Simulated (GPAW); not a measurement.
Planning a run of GPAW 26.7.0 on TiO2 (Anatase). The input:

```python
import json
import numpy as np
from gpaw.mpi import world
from gpaw.response.g0w0 import G0W0

gw = G0W0('full.gpw',
    filename='gw',
    kpts=[0, 4, 10],
    bands=(22, 26),
    ecut=40,
    nbands=39,
    integrate_gamma='reciprocal',
    ppa=True)
gw.calculate()
res = {mode: {k: v for k, v in r.items() if k != 'sigma_eskwn'}
       for mode, r in gw.all_results.items()}

if world.rank == 0:
    with open('result.json', 'w') as f:
        json.dump(res, f, default=lambda x: x.tolist())
```

```sh
mpirun -n 4 gpaw python run.py
```

The stored states that it reads are on a 4×4×4 mesh. The structure is tetragonal, space group I4_1/amd (No. 141). The conventional cell has a = 3.784 Å, b = 3.784 Å, c = 9.515 Å, α = 90.00°, β = 90.00°, γ = 90.00°. Nearest to Ti lie 6 O at 1.93 to 1.98 Å. Nearest to O lie 3 Ti at 1.93 to 1.98 Å. Farther neighbours and most contacts between anions are not listed.

Estimate wall time and host memory on 4 MPI ranks of Arm Neoverse V2, shared host.

It took 31 s; on shared hardware allow 15 s to 61 s. Peak host memory was 2.0 GiB.

The screening grows as filled bands × empty bands × pairs of k points, times the square of the screening basis for the matrix.

[Paths, hosts, dates, memory and timing lines, banners, echoed tables and standing remarks are left out of the program output.]

[Logs are printed without paths, hosts, clocks, repeated set-up lines and the standing remarks that a program may print on its own settings, such as how far it seeks lower states.]

[Runs of the session that timed out or met a known fault of the program may be left out.]

[Hosts, paths, dates, database ids (printed as entryN), source tags and the programs' standing remarks are cut or masked in the printed files.]
